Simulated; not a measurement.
Entries from a set of simulations; values are calculated unless marked as measured.

**Structural relaxation of I4_1/a (COD entry) ReH4NO4, size series (40 atoms)**

The cell holds 40 atoms: 4 Re, 16 H, 4 N and 16 O. Its edges and angles: a = 6.079 Å, b = 6.088 Å, c = 12.166 Å, α = 90.0°, β = 90.0°, γ = 90.0°. It derives from ReH4NO4 (I4_1/a, COD entry), repeated 1×1×1. I4_1/a (COD entry) ReH4NO4 (cell 6.001, 6.001, 12.4, 90, 90, 90), 1 x 1 x 1 conventional cells; every coordinate displaced by a Gaussian of 0.05 A; then relaxed.

```
method                                           : Kohn-Sham DFT, r2SCAN, PAW (set soft_2), plane waves
program                                          : unnamed code
settings of one run                              : cutoff 500 eV, 2×2×1 k-mesh, Gaussian occupations, smearing width 0.05 eV
cost                                             : 5 runs, 8.5 min in all on 4 threads of Arm Neoverse V2, shared host (the runs of this entry)
notes                                            : No spin–orbit coupling is included, so levels derived from the heavy atoms are approximate.
energy change in the relaxation                  : -119.7 meV/atom
r.m.s. displacement                              : 0.098 Å
largest displacement                             : 0.167 Å
free energy per atom                             : -1360.5069 eV/atom
density                                          : 3.957 g/cm³
pressure                                         : -0.003093 GPa
r.m.s. force component                           : 0.00142 eV/Å
spacing of highest filled and lowest empty level : 4.702 eV
wall time of the 5 DFT runs                      : 8.5 min
```

Relaxation lowers the energy by 120 meV/atom and moves atoms by 0.098 Å r.m.s.; the r.m.s. force component goes from 2.5 to 0.0014 eV/Å, the pressure goes from -1.3 to -0.0031 GPa, and the gap from 3.73 to 4.70 eV. Displacements are taken in the final cell, so they leave out its strain. By the final cutoffs no bond was broken or made. The r.m.s. move is of the size of the random displacements put into the start (0.087 Å r.m.s. in three dimensions). The cell grew by 0.8 % in volume.

[Logs are printed without paths, hosts, clocks, repeated set-up lines and the standing remarks that a program may print on its own settings, such as how far it seeks lower states.]

[Hosts, paths, dates, database ids (printed as entryN), source tags and the programs' standing remarks are cut or masked in the printed files.]
